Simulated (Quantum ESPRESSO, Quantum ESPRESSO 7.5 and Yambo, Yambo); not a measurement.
# SnTe (Fm-3m): G0W0 with Yambo, start to end

How does a plane-wave GW calculation on SnTe (Fm-3m) run from the first input to the gap?

Main program and level: Quantum ESPRESSO 7.5 and Yambo 5.3.0; PBE and many-body steps on it, plane waves.

The database entry behind the starting cell differs from later determinations by our own check (about 0.3 % short), so it need not match the best structure at ambient conditions.

**1. Set-up**

Symmetry: Fm-3m, No. 225, cubic system. Conventional cell: a = 6.302 Å, b = 6.302 Å, c = 6.302 Å, α = 90.00°, β = 90.00°, γ = 90.00°. Nearest to Sn lie 6 Te at 3.15 Å. Nearest to Te lie 6 Sn at 3.15 Å. Farther neighbours and most contacts between anions are not listed.

The cell and positions come from the Crystallography Open Database and are kept as given unless a step says otherwise. Spin-orbit coupling is left out unless a step names it.

**2. Ground state**

This step: Quantum ESPRESSO 7.5; DFT, PBE, plane waves, norm-conserving pseudopotentials.

The ground-state density comes first.

The input, pw.in:

```
&control
  calculation = 'scf'
  prefix = 'x'
  outdir = 'o'
  pseudo_dir = 'pseudo'
/
&system
  ibrav = 0
  nat = 2
  ntyp = 2
  ecutwfc = 88.0
  nbnd = 28
  force_symmorphic = .true.
/
&electrons
  conv_thr = 1e-10
  electron_maxstep = 80
  mixing_beta = 0.5
/
ATOMIC_SPECIES
  Sn 118.71 Sn.upf
  Te 127.6 Te.upf
CELL_PARAMETERS angstrom
  -0.0000000000 3.1508500000 3.1508500000
  3.1508500000 -0.0000000000 3.1508500000
  3.1508500000 3.1508500000 -0.0000000000
ATOMIC_POSITIONS crystal
  Sn 0.0000000000 0.0000000000 0.0000000000
  Te 0.5000000000 0.5000000000 0.5000000000
K_POINTS automatic
  6 6 6 0 0 0
```

On the command line:

```console
OMP_NUM_THREADS=1 mpirun -n 4 pw.x -nk 4 -in pw.in > pw.out
```

Log:

```text
Program PWSCF v.7.5 starts

     This program is part of the open-source Quantum ESPRESSO suite
     for quantum simulation of materials; please cite
         "P. Giannozzi et al., J. Phys.:Condens. Matter 21 395502 (2009);
         "P. Giannozzi et al., J. Phys.:Condens. Matter 29 465901 (2017);
         "P. Giannozzi et al., J. Chem. Phys. 152 154105 (2020);
     in publications or presentations arising from this work. More details at
     Message from routine setup:
     using ibrav=0 with symmetry is DISCOURAGED, use correct ibrav instead

     G-vector sticks info

     bravais-lattice index     =            0
     lattice parameter (alat)  =       8.4206  a.u.
     unit-cell volume          =     422.1918 (a.u.)^3
     number of atoms/cell      =            2
     number of atomic types    =            2
     number of electrons       =        46.00
     number of Kohn-Sham states=           28
     kinetic-energy cutoff     =      88.0000  Ry
     charge density cutoff     =     352.0000  Ry
     scf convergence threshold =      1.0E-10
     mixing beta               =       0.5000
     number of iterations used =            8  plain     mixing
     Exchange-correlation= PBE
                           (   1   4   3   4   0   0   0)

     celldm(1)=   8.420572  celldm(2)=   0.000000  celldm(3)=   0.000000
     celldm(4)=   0.000000  celldm(5)=   0.000000  celldm(6)=   0.000000

     crystal axes: (cart. coord. in units of alat)
               a(1) = (  -0.000000   0.707107   0.707107 )
               a(2) = (   0.707107  -0.000000   0.707107 )
               a(3) = (   0.707107   0.707107  -0.000000 )

     reciprocal axes: (cart. coord. in units 2 pi/alat)
               b(1) = ( -0.707107  0.707107  0.707107 )
               b(2) = (  0.707107 -0.707107  0.707107 )
               b(3) = (  0.707107  0.707107 -0.707107 )
     Pseudo is Norm-conserving + core correction, Zval = 22.0
     Generated using ONCVPSP code by D. R. Hamann
     Using radial grid of 1628 points,  6 beta functions with:
     Pseudo is Norm-conserving + core correction, Zval = 24.0
     Generated using ONCVPSP code by D. R. Hamann
     Using radial grid of 1294 points,  8 beta functions with:
     Sn               22.00   118.71000     Sn( 1.00)
     Te               24.00   127.60000     Te( 1.00)

     48 Sym. Ops., with inversion, found

   Cartesian axes

     site n.     atom                  positions (alat units)
         1        Sn     tau(   1) = (   0.0000000   0.0000000   0.0000000  )
         2        Te     tau(   2) = (   0.7071068   0.7071068   0.7071068  )

     number of k points=    16
                       cart. coord. in units 2pi/alat
        k(    1) = (   0.0000000   0.0000000   0.0000000), wk =   0.0092593
        k(    2) = (   0.1178511   0.1178511  -0.1178511), wk =   0.0740741
        k(    3) = (   0.2357023   0.2357023  -0.2357023), wk =   0.0740741
        k(    4) = (  -0.3535534  -0.3535534   0.3535534), wk =   0.0370370
        k(    5) = (   0.2357023   0.0000000  -0.0000000), wk =   0.0555556
        k(    6) = (   0.3535534   0.1178511  -0.1178511), wk =   0.2222222
        k(    7) = (  -0.2357023  -0.4714045   0.4714045), wk =   0.2222222
        k(    8) = (  -0.1178511  -0.3535534   0.3535534), wk =   0.2222222
        k(    9) = (   0.0000000  -0.2357023   0.2357023), wk =   0.1111111
        k(   10) = (   0.4714045   0.0000000  -0.0000000), wk =   0.0555556
     [... 4 further rows ...]
        k(   15) = (  -0.1178511  -0.3535534   0.5892557), wk =   0.2222222
        k(   16) = (  -0.7071068   0.2357023   0.0000000), wk =   0.1111111

     Dense  grid:    47183 G-vectors     FFT dimensions: (  54,  54,  54)

     Initial potential from superposition of free atoms

     starting charge      45.9983, renormalised to      46.0000
     Starting wfcs are   26 randomized atomic wfcs +    2 random wfcs

     per-process dynamical memory:    43.5 Mb

     Self-consistent Calculation

     iteration #  1     ecut=    88.00 Ry     beta= 0.50

     Threshold (ethr) on eigenvalues was too large:
     Diagonalizing with lowered threshold

     total energy              =   -1004.17162930 Ry
     estimated scf accuracy    <       0.01657360 Ry

     iteration #  2     ecut=    88.00 Ry     beta= 0.50

     total energy              =   -1004.17503977 Ry
     estimated scf accuracy    <       0.00163190 Ry

     iteration #  3     ecut=    88.00 Ry     beta= 0.50

     total energy              =   -1004.17532841 Ry
     estimated scf accuracy    <       0.00031498 Ry

     iteration #  4     ecut=    88.00 Ry     beta= 0.50

     total energy              =   -1004.17534826 Ry
     estimated scf accuracy    <       0.00001189 Ry

     iteration #  5     ecut=    88.00 Ry     beta= 0.50

     total energy              =   -1004.17535009 Ry
     estimated scf accuracy    <       0.00000042 Ry

     iteration #  6     ecut=    88.00 Ry     beta= 0.50

     total energy              =   -1004.17535021 Ry
     estimated scf accuracy    <       0.00000002 Ry

     iteration #  7     ecut=    88.00 Ry     beta= 0.50

     total energy              =   -1004.17535021 Ry
     estimated scf accuracy    <          4.2E-09 Ry

     iteration #  8     ecut=    88.00 Ry     beta= 0.50

     total energy              =   -1004.17535022 Ry
     estimated scf accuracy    <          3.1E-10 Ry

     iteration #  9     ecut=    88.00 Ry     beta= 0.50

     End of self-consistent calculation

          k = 0.0000 0.0000 0.0000 (  5961 PWs)   bands (ev):

  -148.3226-118.5147 -98.3463 -98.3463 -98.3463 -74.2890 -74.2890 -74.2890
   -25.6108 -25.6108 -25.6075 -25.6075 -25.6075 -10.4585 -10.4585 -10.4542
   -10.4542 -10.4542  -1.3370   6.7833   9.3285   9.3285   9.3285  14.8236
    14.8236  14.8236  16.2477  16.2478

          k = 0.1179 0.1179-0.1179 (  5907 PWs)   bands (ev):

  -148.3226-118.5147 -98.3463 -98.3463 -98.3463 -74.2890 -74.2890 -74.2890
   -25.6102 -25.6102 -25.6069 -25.6067 -25.6067 -10.4597 -10.4597 -10.4537
   -10.4524 -10.4524  -1.1058   5.6641   9.3709   9.3709  10.0751  13.7744
    13.7744  13.8235  16.2424  16.8120

          k = 0.2357 0.2357-0.2357 (  5888 PWs)   bands (ev):

  -148.3226-118.5147 -98.3463 -98.3463 -98.3463 -74.2890 -74.2890 -74.2890
   -25.6101 -25.6101 -25.6063 -25.6061 -25.6061 -10.4628 -10.4628 -10.4528
   -10.4488 -10.4488  -0.5045   3.9874   9.5245   9.5245  10.8699  12.4251
    12.4251  12.4830  17.3580  18.3543

          k =-0.3536-0.3536 0.3536 (  5900 PWs)   bands (ev):

     [... further k-points ...]

     highest occupied, lowest unoccupied level (ev):    11.4833   11.5768

!    total energy              =   -1004.17535022 Ry
     estimated scf accuracy    <          2.2E-12 Ry

     The total energy is the sum of the following terms:
     one-electron contribution =    -717.05193140 Ry
     hartree contribution      =     343.94690988 Ry
     xc contribution           =    -126.32848664 Ry
     ewald contribution        =    -504.74184207 Ry

     convergence has been achieved in   9 iterations

     XML data file, charge density, pseudopotentials, collected wavefunctions

=------------------------------------------------------------------------------=
   JOB DONE.
=------------------------------------------------------------------------------=
```

Run time: 13 s. Hardware: 4 MPI ranks of Arm Neoverse V2, shared host; peak memory 0.37 GiB; 52 s of CPU time.

This step gave:

- total energy: -13662.5017 eV
- gap: 0.09347 eV
- k of the valence top: 0, 0, -0.5
- k of the conduction bottom: 0, 0, -0.5
- least direct gap: 0.09347 eV

The gap is direct, at (0.000, 0.000, -0.500).

**3. Bands along the symmetry lines**

The cheap functional maps the bands first; the places of the edges decide which points the dearer methods must see.

The input, pw.in:

```
&control
  calculation = 'bands'
  prefix = 'x'
  outdir = 'o'
  pseudo_dir = 'pseudo'
/
&system
  ibrav = 0
  nat = 2
  ntyp = 2
  ecutwfc = 88.0
  nbnd = 29
  force_symmorphic = .true.
/
&electrons
  conv_thr = 1e-9
  electron_maxstep = 80
  diago_full_acc = .true.
  diago_thr_init = 5e-6
/
ATOMIC_SPECIES
  Sn 118.71 Sn.upf
  Te 127.6 Te.upf
CELL_PARAMETERS angstrom
  -0.0000000000 3.1508500000 3.1508500000
  3.1508500000 -0.0000000000 3.1508500000
  3.1508500000 3.1508500000 -0.0000000000
ATOMIC_POSITIONS crystal
  Sn 0.0000000000 0.0000000000 0.0000000000
  Te 0.5000000000 0.5000000000 0.5000000000
K_POINTS crystal
  50
  0.00000000 0.00000000 0.00000000 1
  0.06250000 0.00000000 0.06250000 1
  0.12500000 0.00000000 0.12500000 1
  0.18750000 0.00000000 0.18750000 1
  0.25000000 0.00000000 0.25000000 1
  0.31250000 0.00000000 0.31250000 1
  0.37500000 0.00000000 0.37500000 1
  0.43750000 0.00000000 0.43750000 1
  0.50000000 0.00000000 0.50000000 1
  0.51562500 0.03125000 0.51562500 1
  0.53125000 0.06250000 0.53125000 1
  0.54687500 0.09375000 0.54687500 1
  0.56250000 0.12500000 0.56250000 1
  0.57812500 0.15625000 0.57812500 1
  0.59375000 0.18750000 0.59375000 1
  0.60937500 0.21875000 0.60937500 1
  0.62500000 0.25000000 0.62500000 1
  0.37500000 0.37500000 0.75000000 1
  0.32812500 0.32812500 0.65625000 1
  0.28125000 0.28125000 0.56250000 1
  0.23437500 0.23437500 0.46875000 1
  0.18750000 0.18750000 0.37500000 1
  0.14062500 0.14062500 0.28125000 1
  0.09375000 0.09375000 0.18750000 1
  0.04687500 0.04687500 0.09375000 1
  0.00000000 0.00000000 0.00000000 1
  0.06250000 0.06250000 0.06250000 1
  0.12500000 0.12500000 0.12500000 1
  0.18750000 0.18750000 0.18750000 1
  0.25000000 0.25000000 0.25000000 1
  0.31250000 0.31250000 0.31250000 1
  0.37500000 0.37500000 0.37500000 1
  0.43750000 0.43750000 0.43750000 1
  0.50000000 0.50000000 0.50000000 1
  0.50000000 0.46875000 0.53125000 1
  0.50000000 0.43750000 0.56250000 1
  0.50000000 0.40625000 0.59375000 1
  0.50000000 0.37500000 0.62500000 1
  0.50000000 0.34375000 0.65625000 1
  0.50000000 0.31250000 0.68750000 1
  0.50000000 0.28125000 0.71875000 1
  0.50000000 0.25000000 0.75000000 1
  0.50000000 0.21875000 0.71875000 1
  0.50000000 0.18750000 0.68750000 1
  0.50000000 0.15625000 0.65625000 1
  0.50000000 0.12500000 0.62500000 1
  0.50000000 0.09375000 0.59375000 1
  0.50000000 0.06250000 0.56250000 1
  0.50000000 0.03125000 0.53125000 1
  0.50000000 0.00000000 0.50000000 1
```

Log:

```text
[banner, memory and clock lines left out]
Program PWSCF v.7.5 starts

     Atomic positions and unit cell read from directory:
     o/x.save/

     Message from routine setup:
     using ibrav=0 with symmetry is DISCOURAGED, use correct ibrav instead

     G-vector sticks info

     bravais-lattice index     =            0
     lattice parameter (alat)  =       8.4206  a.u.
     unit-cell volume          =     422.1918 (a.u.)^3
     number of atoms/cell      =            2
     number of atomic types    =            2
     number of electrons       =        46.00
     number of Kohn-Sham states=           29
     kinetic-energy cutoff     =      88.0000  Ry
     charge density cutoff     =     352.0000  Ry
     Exchange-correlation= PBE
                           (   1   4   3   4   0   0   0)

     celldm(1)=   8.420572  celldm(2)=   0.000000  celldm(3)=   0.000000
     celldm(4)=   0.000000  celldm(5)=   0.000000  celldm(6)=   0.000000

     crystal axes: (cart. coord. in units of alat)
               a(1) = (  -0.000000   0.707107   0.707107 )
               a(2) = (   0.707107  -0.000000   0.707107 )
               a(3) = (   0.707107   0.707107  -0.000000 )

     reciprocal axes: (cart. coord. in units 2 pi/alat)
               b(1) = ( -0.707107  0.707107  0.707107 )
               b(2) = (  0.707107 -0.707107  0.707107 )
               b(3) = (  0.707107  0.707107 -0.707107 )
     Pseudo is Norm-conserving + core correction, Zval = 22.0
     Generated using ONCVPSP code by D. R. Hamann
     Using radial grid of 1628 points,  6 beta functions with:
     Pseudo is Norm-conserving + core correction, Zval = 24.0
     Generated using ONCVPSP code by D. R. Hamann
     Using radial grid of 1294 points,  8 beta functions with:
     Sn               22.00   118.71000     Sn( 1.00)
     Te               24.00   127.60000     Te( 1.00)

     48 Sym. Ops., with inversion, found

   Cartesian axes

     site n.     atom                  positions (alat units)
         1        Sn     tau(   1) = (   0.0000000   0.0000000   0.0000000  )
         2        Te     tau(   2) = (   0.7071068   0.7071068   0.7071068  )

     number of k points=    50
                       cart. coord. in units 2pi/alat
        k(    1) = (   0.0000000   0.0000000   0.0000000), wk =   0.0400000
        k(    2) = (   0.0000000   0.0883883   0.0000000), wk =   0.0400000
        k(    3) = (   0.0000000   0.1767767   0.0000000), wk =   0.0400000
[...]
[... 38 further rows ...]
        k(   49) = (   0.0441942   0.7071068   0.0000000), wk =   0.0400000
        k(   50) = (   0.0000000   0.7071068   0.0000000), wk =   0.0400000

     Dense  grid:    47183 G-vectors     FFT dimensions: (  54,  54,  54)

     The potential is recalculated from file :
     o/x.save/charge-density

     Starting wfcs are   26 randomized atomic wfcs +    3 random wfcs

     Band Structure Calculation

     End of band structure calculation

          k = 0.0000 0.0000 0.0000 (  5961 PWs)   bands (ev):

  -148.3226-118.5147 -98.3463 -98.3463 -98.3463 -74.2890 -74.2890 -74.2890
   -25.6109 -25.6109 -25.6075 -25.6075 -25.6075 -10.4585 -10.4585 -10.4542
   -10.4542 -10.4542  -1.3370   6.7833   9.3285   9.3285   9.3285  14.8236
    14.8236  14.8236  16.2478  16.2478  16.2478

          k = 0.0000 0.0884 0.0000 (  5909 PWs)   bands (ev):

  -148.3226-118.5147 -98.3463 -98.3463 -98.3463 -74.2890 -74.2890 -74.2890
   -25.6104 -25.6104 -25.6071 -25.6069 -25.6069 -10.4590 -10.4581 -10.4542
[...]
14.8297  14.8297  15.9761  16.4842  16.4842

          k = 0.0000 0.1768 0.0000 (  5910 PWs)   bands (ev):

  -148.3226-118.5147 -98.3463 -98.3463 -98.3463 -74.2890 -74.2890 -74.2890
[...]
14.8978  14.8978  15.4537  17.1128  17.1128

          k =-0.0000 0.2652 0.0000 (  5906 PWs)   bands (ev):

[...]
k = 0.0000 0.4419-0.0000 (  5882 PWs)   bands (ev):

[...]
k =-0.0000 0.5303 0.0000 (  5874 PWs)   bands (ev):

[...]
k = 0.0000 0.6187-0.0000 (  5882 PWs)   bands (ev):

[...]
k = 0.4640 0.4640-0.0000 (  5890 PWs)   bands (ev):

[...]
k = 0.3315 0.3315-0.0000 (  5883 PWs)   bands (ev):

[...]
k = 0.3094 0.7071-0.0000 (  5872 PWs)   bands (ev):

[...]
k = 0.2210 0.7071-0.0000 (  5880 PWs)   bands (ev):

[...]
k = 0.1768 0.7071-0.0000 (  5884 PWs)   bands (ev):

[...]
k = 0.0442 0.7071 0.0000 (  5882 PWs)   bands (ev):

  -148.3226-118.5147 -98.3463 -98.3463 -98.3463 -74.2890 -74.2890 -74.2890
[...]
16.2265  16.4131  17.8276  20.7343  21.7043

          k = 0.0000 0.7071 0.0000 (  5874 PWs)   bands (ev):

  -148.3226-118.5147 -98.3463 -98.3463 -98.3463 -74.2890 -74.2890 -74.2890
   -25.6108 -25.6094 -25.6072 -25.6050 -25.6050 -10.4765 -10.4577 -10.4535
   -10.4431 -10.4431   0.2425   4.9995   5.8951   7.7289   7.7289  13.6539
    16.3970  16.3970  17.8573  20.6210  22.0565

     XML data file, pseudopotentials, collected wavefunctions
```

The job ended after 8.4 s (4 MPI ranks; peak memory 0.3 GiB; 33 s of CPU time).

Numbers from this step:

```yaml
gap: 0.09347 eV
k_of_the_valence_top: 0.5, 0.5, 0.5
k_of_the_conduction_bottom: 0.5, 0.5, 0.5
least_direct_gap: 0.09347 eV
```

The gap is 0.093 eV, as in the run before at this level.

Electronic bands along the path, in eV, zero at the top of the highest filled band:

| point | band 20 | band 21 | band 22 | band 23 | band 24 | band 25 | band 26 | band 27 |
| --- | --- | --- | --- | --- | --- | --- | --- | --- |
| Γ | -4.70 | -2.15 | -2.15 | -2.15 | 3.34 | 3.34 | 3.34 | 4.76 |
| halfway | -6.37 | -3.07 | -3.07 | -2.05 | 2.02 | 3.00 | 3.87 | 3.87 |
| X | -6.48 | -5.59 | -3.75 | -3.75 | 2.17 | 4.91 | 4.91 | 6.37 |
| halfway | -6.83 | -5.49 | -3.63 | -3.42 | 2.57 | 4.25 | 4.49 | 6.14 |
| U | -7.44 | -5.19 | -3.26 | -2.73 | 3.01 | 3.08 | 4.19 | 5.55 |
| jump to K | -7.44 | -5.19 | -3.26 | -2.73 | 3.01 | 3.08 | 4.19 | 5.55 |
| halfway | -6.98 | -3.43 | -1.63 | -0.29 | 0.56 | 0.72 | 3.63 | 5.20 |
| Γ | -4.70 | -2.15 | -2.15 | -2.15 | 3.34 | 3.34 | 3.34 | 4.76 |
| halfway | -6.69 | -2.05 | -2.05 | -0.96 | 1.56 | 1.56 | 1.63 | 5.13 |
| L | -8.35 | -1.82 | -1.82 | 0.00 | 0.09 | 0.36 | 0.36 | 7.76 |
| halfway | -7.97 | -3.78 | -3.39 | -0.95 | 0.50 | 2.91 | 3.57 | 6.03 |
| W | -7.38 | -4.84 | -4.84 | -0.84 | 0.84 | 4.62 | 4.62 | 6.06 |
| halfway | -7.01 | -5.39 | -4.13 | -2.59 | 2.93 | 3.02 | 5.17 | 5.92 |
| X | -6.48 | -5.59 | -3.75 | -3.75 | 2.17 | 4.91 | 4.91 | 6.37 |

The electronic bands as a text plot (rows in eV, shown from -8.0 to 4.8 only):

```
    4.5 |++       +   +++   ++     ++++++++            ++++    ++
    4.0 |  ++ ++++      +++   ++                       +   ++
    3.4 |+++++  ++       +      ++++++++              +       +
    2.9 |     ++++      +++          +  +++          ++      +
    2.4 | +       ++++++   +               +                  +++
    1.8 |     ++           +++     ++      ++       ++      +
    1.3 |  ++               ++   ++         +++     +      +
    0.8 |    +                +++              +  ++   ++++
    0.2 |                                       +++++++
   -0.3 |                       *              ** **
   -0.8 |  ***                ** **         ***     ********
   -1.4 |                   **     **      *                *
   -1.9 | *   **           *  ********  ************
   -2.4 |****               **     ******           *        *
   -2.9 |    ***         ***     **                  *        *
   -3.5 |       ***** *****     *                    **        **
   -4.0 |            *        **                      **     ****
   -4.5 |*        *         **        **                ** **
   -5.1 | *        **    ***         *  *                 ***
   -5.6 |  **        ****          **    **                  ****
   -6.1 |    ***                 **        *
   -6.7 |       ********                    *                 ***
   -7.2 |               ***     *            **          *****
   -7.7 |                  *****               *      ***
         Γ           X  U|K            Γ         L        W     X
```

(Part 1 of 3 ends here.)

[Paths, hosts, dates, memory and timing lines, banners, echoed tables and standing remarks are left out of the program output.]

[Logs are printed without paths, hosts, clocks, repeated set-up lines and the standing remarks that a program may print on its own settings, such as how far it seeks lower states.]

[Runs of the session that timed out or met a known fault of the program may be left out.]

[Hosts, paths, dates, database ids (printed as entryN), source tags and the programs' standing remarks are cut or masked in the printed files.]
